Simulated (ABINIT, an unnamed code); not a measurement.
# MoSe2 (P6_3/mmc): changed settings of a GW run in ABINIT

Aim: change inputs of a GW run on MoSe2 (P6_3/mmc) and see what moves.

Program: ABINIT 10.8.3. Level of theory: PBE and many-body steps on it, plane waves. Results are calculated unless marked as measured.

The database entry behind the starting cell has ideal inner coordinates that were not refined, so it need not match the best structure at ambient conditions.

## 1. The structure

The structure is hexagonal, space group P6_3/mmc (No. 194). Conventional cell: a = 3.288 Å, b = 3.288 Å, c = 12.900 Å, α = 90.00°, β = 90.00°, γ = 120.00°. Nearest to Mo lie 6 Se at 2.49 Å. Se has 3 Mo at 2.49 Å nearest. Farther neighbours and most contacts between anions are not listed.

As a file:

```cif
data_structure
_symmetry_space_group_name_H-M 'P 1'
_symmetry_Int_Tables_number 1
_cell_length_a 3.2880
_cell_length_b 3.2880
_cell_length_c 12.9000
_cell_angle_alpha 90.000
_cell_angle_beta 90.000
_cell_angle_gamma 120.000
_cell_volume 120.78
loop_
_atom_site_label
_atom_site_type_symbol
_atom_site_fract_x
_atom_site_fract_y
_atom_site_fract_z
_atom_site_occupancy
Mo1 Mo 0.33333 0.66667 0.25000 1
Mo2 Mo 0.66667 0.33333 0.75000 1
Se3 Se 0.33333 0.66667 0.62500 1
Se4 Se 0.66667 0.33333 0.12500 1
Se5 Se 0.33333 0.66667 0.87500 1
Se6 Se 0.66667 0.33333 0.37500 1
```

The cell and positions come from the Crystallography Open Database and are kept as given unless a step says otherwise.

## 2. Screening, 3×3×1 mesh, 148 bands, screening to 114.3 eV

This step: ABINIT 10.8.3; RPA screening on PBE, plane waves, norm-conserving pseudopotentials.

The RPA dielectric matrix is built and inverted for each q.

Contents of run.abi:

```
acell 3*1.0 Angstrom
rprim 
  3.287999999975 0.000000000006 0.000000000000
  -1.643999999993 2.847491527619 0.000000000000
  0.000000000000 0.000000000000 12.900000000000
ntypat 2
znucl 42 34
natom 6
typat 1 1 2 2 2 2
xred 
  0.333333333333 0.666666666667 0.250000000000
  0.666666666667 0.333333333333 0.750000000000
  0.333333333333 0.666666666667 0.625000000000
  0.666666666667 0.333333333333 0.125000000000
  0.333333333333 0.666666666667 0.875000000000
  0.666666666667 0.333333333333 0.375000000000
pp_dirpath "pseudos"
pseudos "Mo.upf, Se.upf"
ecut 48
ngkpt 3 3 1
nshiftk 1
shiftk 0 0 0
kptopt 1
chksymbreak 0
istwfk *1
occopt 1
irdwfk 1
optdriver 3
nband 148
ecuteps 4.2
inclvkb 2
awtr 1
symchi 1
indata_prefix "in"
outdata_prefix "out"
tmpdata_prefix "tmp"
```

Launch:

```console
OMP_NUM_THREADS=1 mpirun -n 4 abinit run.abi > log
```

Log:

```text
.Version 10.8.3 of ABINIT. v10.8.2 released Aug 2026.

 Symmetries : space group P6_3/m m c (#194); Bravais hP (primitive hexag.)
[... echo of the input left out ...]
== DATASET  1 ==================================================================
-   mpi_nproc: 4, omp_nthreads: 1 (-1 if OMP is not activated)

--- !DatasetInfo
iteration_state: {dtset: 1, }
dimensions: {natom: 6, nkpt: 3, mband: 148, nsppol: 1, nspinor: 1, nspden: 1, mpw: 12966, }
cutoff_energies: {ecut:  48.0, pawecutdg:  -1.0, }
electrons: {nelect:   1.24000000E+02, charge:   0.00000000E+00, occopt:   1.00000000E+00, tsmear:   1.00000000E-02, }

 SCREENING: Calculation of the susceptibility and dielectric matrices

 Based on a program developped by R.W. Godby, V. Olevano, G. Onida, and L. Reining.
 Incorporated in ABINIT by V. Olevano, G.-M. Rignanese, and M. Torrent.
.Using double precision arithmetic ; gwpc =  8

[... cell and pseudopotentials left out ...]
--------------------------------------------------------------------------------

 ==== K-mesh for the wavefunctions ====
 Number of points in the irreducible wedge :     3
[... list of points left out ...]
 Together with 24 symmetry operations and time-reversal symmetry
 yields     9 points in the full Brillouin Zone.

 ==== Q-mesh for the screening function ====
 Number of points in the irreducible wedge :     3
[... list of points left out ...]
 Together with 24 symmetry operations and time-reversal symmetry
 yields     9 points in the full Brillouin Zone.

 setmesh: FFT mesh size selected  =    24x   24x  100
          total number of points  =        57600

 vcoul_init : cutoff-mode = AUXILIARY_FUNCTION
 q-points for optical limit:   1
     1)      0.000010    0.000020    0.000030

- screening: taking advantage of time-reversal symmetry
- Maximum band index for partially occupied states nbvw = 62
- Remaining bands to be divided among processors   nbcw = 86
- Number of bands treated by each node ~21

 Number of electrons calculated from density =  124.0000; Expected =  124.0000
 average of density, n =  0.152139
 r_s =    1.1620
 omega_plasma =   37.6250 [eV]

 calculating chi0 at frequencies [eV] :
  1    0.000000E+00    0.000000E+00
  2    0.000000E+00    3.762497E+01

--------------------------------------------------------------------------------
  q-point number  1        q = ( 0.000000, 0.000000, 0.000000) [r.l.u.]
--------------------------------------------------------------------------------
[... chi0 elements left out ...]
 For q-point:  0.000010 0.000020 0.000030
  dielectric constant =  18.6494
  dielectric constant without local fields =  21.0088

  Average fulfillment of the sum rule on Im[epsilon] for q-point    1 :     35.21  [%]
[... wings left out ...]
  q-point number  2        q = ( 0.333333, 0.000000, 0.000000) [r.l.u.]
--------------------------------------------------------------------------------
[... chi0 elements left out ...]
  Average fulfillment of the sum rule on Im[epsilon] for q-point    2 :     33.03  [%]

 [... 1 further q-points ...]
```

It took 72 s on 4 MPI ranks of Arm Neoverse V1, shared host; peak memory 1.8 GiB.

Numbers from this step:

```
ε∞ with local fields, on this mesh, along the program's q direction : 18.65
the same without local fields                                       : 21.01
plasma frequency                                                    : 37.62 eV
plane waves in the screening matrix                                 : 329
```

Local fields lower ε∞ by 11 %. On a Γ-centred mesh this coarse the value itself is usually too large, while a short band sum pulls it down.

## 3. Base

The self-energy is evaluated for the states that the input lists, and the levels follow from it, in one-shot runs by the linearised quasiparticle equation.

This step: G0W0 on PBE, plane waves, norm-conserving pseudopotentials.

Edit run.abi of step 2 so:

```diff
@@ -27,8 +27,17 @@
 irdwfk 1
-optdriver 3
+optdriver 4
 nband 148
+gwcalctyp 0
+ecutsigx 48
+symsigma 1
+nkptgw 2
+kptgw 
+  0.0000000000 0.0000000000 0.0000000000
+  0.3333333333 0.3333333333 0.0000000000
+bdgw 
+  61 64
+  61 64
 ecuteps 4.2
-inclvkb 2
-awtr 1
-symchi 1
+irdscr 1
+ppmodel 1
 indata_prefix "in"
```

Log:

```text
.Version 10.8.3 of ABINIT. v10.8.2 released Aug 2026.

 Symmetries : space group P6_3/m m c (#194); Bravais hP (primitive hexag.)
[... echo of the input left out ...]
== DATASET  1 ==================================================================
-   mpi_nproc: 4, omp_nthreads: 1 (-1 if OMP is not activated)

--- !DatasetInfo
iteration_state: {dtset: 1, }
dimensions: {natom: 6, nkpt: 3, mband: 148, nsppol: 1, nspinor: 1, nspden: 1, mpw: 12966, }
cutoff_energies: {ecut:  48.0, pawecutdg:  -1.0, }
electrons: {nelect:   1.24000000E+02, charge:   0.00000000E+00, occopt:   1.00000000E+00, tsmear:   1.00000000E-02, }

 SIGMA: Calculation of the GW corrections

 Based on a program developped by R.W. Godby, V. Olevano, G. Onida, and L. Reining.
 Incorporated in ABINIT by V. Olevano, G.-M. Rignanese, and M. Torrent.
.Using double precision arithmetic ; gwpc =  8

[... cell and pseudopotentials left out ...]
--------------------------------------------------------------------------------

 ==== K-mesh for the wavefunctions ====
 Number of points in the irreducible wedge :     3
[... list of points left out ...]
 Together with 24 symmetry operations and time-reversal symmetry
 yields     9 points in the full Brillouin Zone.

 ==== Q-mesh for screening function ====
 Number of points in the irreducible wedge :     3
[... list of points left out ...]
 Together with 24 symmetry operations and time-reversal symmetry
 yields     9 points in the full Brillouin Zone.

 vcoul_init : cutoff-mode = AUXILIARY_FUNCTION
 q-points for optical limit:   1
     1)      0.000010    0.000020    0.000030
 setmesh: FFT mesh size selected  =    36x   36x  160
          total number of points  =       207360

 Number of electrons calculated from density =  124.0000; Expected =  124.0000
 average of density, n =  0.152139
 r_s =    1.1620
 omega_plasma =   37.6250 [eV]

 === KS Band Gaps ===
  >>>> For spin  1
   Minimum direct gap =   1.3759 [eV], located at k-point      :   0.3333  0.3333  0.0000
   Fundamental gap    =   0.8933 [eV], Top of valence bands at :   0.0000  0.0000  0.0000
                                       Bottom of conduction at :   0.3333  0.3333  0.0000
 SIGMA fundamental parameters:
 PLASMON POLE MODEL  1
 number of plane-waves for SigmaX                12965
 number of plane-waves for SigmaC and W            329
 number of plane-waves for wavefunctions         12965
 number of bands                                   148
 number of independent spin polarizations            1
 number of spinorial components                      1
 number of k-points in IBZ                           3
 number of q-points in IBZ                           3
 number of symmetry operations                      24
 number of k-points in BZ                            9
 number of q-points in BZ                            9
 number of frequencies for dSigma/dE                 9
 frequency step for dSigma/dE [eV]                0.25
 number of omega for Sigma on real axis              0
 max omega for Sigma on real axis  [eV]           0.00
 zcut for avoiding poles [eV]                     0.10

 EPSILON^-1 parameters (SCR file):
 dimension of the eps^-1 matrix on file            329
 dimension of the eps^-1 matrix used               329
 number of plane-waves for wavefunctions         12965
 number of bands                                   148
 number of q-points in IBZ                           3
 number of frequencies                               2
 number of real frequencies                          1
 number of imag frequencies                          1

 matrix elements of self-energy operator (all in [eV])

 Perturbative Calculation

--- !SelfEnergy_ee
iteration_state: {dtset: 1, }
kpoint     : [   0.000,    0.000,    0.000, ]
spin       : 1
KS_gap     :    2.414
QP_gap     :    2.901
Delta_QP_KS:    0.487
data: !SigmaeeData |
     Band     E0 <VxcDFT>   SigX SigC(E0)      Z dSigC/dE  Sig(E)    E-E0       E
       61   8.363 -14.845 -17.268   2.511   0.801  -0.248 -14.774   0.070   8.434
       62   9.239 -16.940 -17.760   1.441   0.785  -0.274 -16.453   0.487   9.726
       63  11.653 -16.438 -11.846  -3.369   0.796  -0.257 -15.465   0.974  12.627
       64  11.653 -16.438 -11.846  -3.369   0.796  -0.257 -15.465   0.974  12.627

--- !SelfEnergy_ee
iteration_state: {dtset: 1, }
kpoint     : [   0.333,    0.333,    0.000, ]
spin       : 1
KS_gap     :    1.376
QP_gap     :    1.958
Delta_QP_KS:    0.583
data: !SigmaeeData |
     Band     E0 <VxcDFT>   SigX SigC(E0)      Z dSigC/dE  Sig(E)    E-E0       E
       61   8.583 -16.294 -17.494   1.742   0.785  -0.273 -15.868   0.426   9.009
       62   8.756 -16.800 -17.932   1.752   0.785  -0.274 -16.314   0.486   9.242
       63  10.132 -17.558 -12.754  -3.438   0.782  -0.279 -16.490   1.068  11.201
       64  10.132 -17.558 -12.754  -3.438   0.782  -0.279 -16.490   1.068  11.201

== END DATASET(S) ==============================================================
================================================================================

 -outvars: echo values of variables after computation  --------
           etotal      0.0000000000E+00
            nband         148
             nkpt           3
          spgroup         194
 [... the other variables as echoed above ...]

 Calculation completed.
```

Run time: 14 s. Hardware: 4 MPI ranks; peak memory 1.5 GiB.

This step gave:

```yaml
g0w0_gap_on_the_points_computed: 1.475 eV
starting_gap_on_the_mesh: 0.8933 eV
k_of_the_valence_top: 0, 0, 0
k_of_the_conduction_bottom: 0.3333, 0.3333, 0
z_at_the_valence_top: 0.785
z_at_the_conduction_bottom: 0.782
least_direct_g0w0_gap_on_the_computed_points: 1.959 eV
```

The gap on the mesh goes from 0.89 eV to 1.47 eV, a correction of +0.58 eV.

(Continued in part 2 of 2.)

[Paths, hosts, dates, memory and timing lines, banners, echoed tables and standing remarks are left out of the program output.]

[Logs are printed without paths, hosts, clocks, repeated set-up lines and the standing remarks that a program may print on its own settings, such as how far it seeks lower states.]

[Runs of the session that timed out or met a known fault of the program may be left out.]

[Hosts, paths, dates, database ids (printed as entryN), source tags and the programs' standing remarks are cut or masked in the printed files.]

[G0W0 gaps are taken among the corrected bands and points alone; a level outside them can change the order at an edge.]

[Where the unnamed code stands beside ABINIT at settings called matched, ABINIT's density can come from a denser mesh and the files from another edition; pairs whose starting gaps differed by over 0.03 eV were left out, so agreement reads better than it is.]
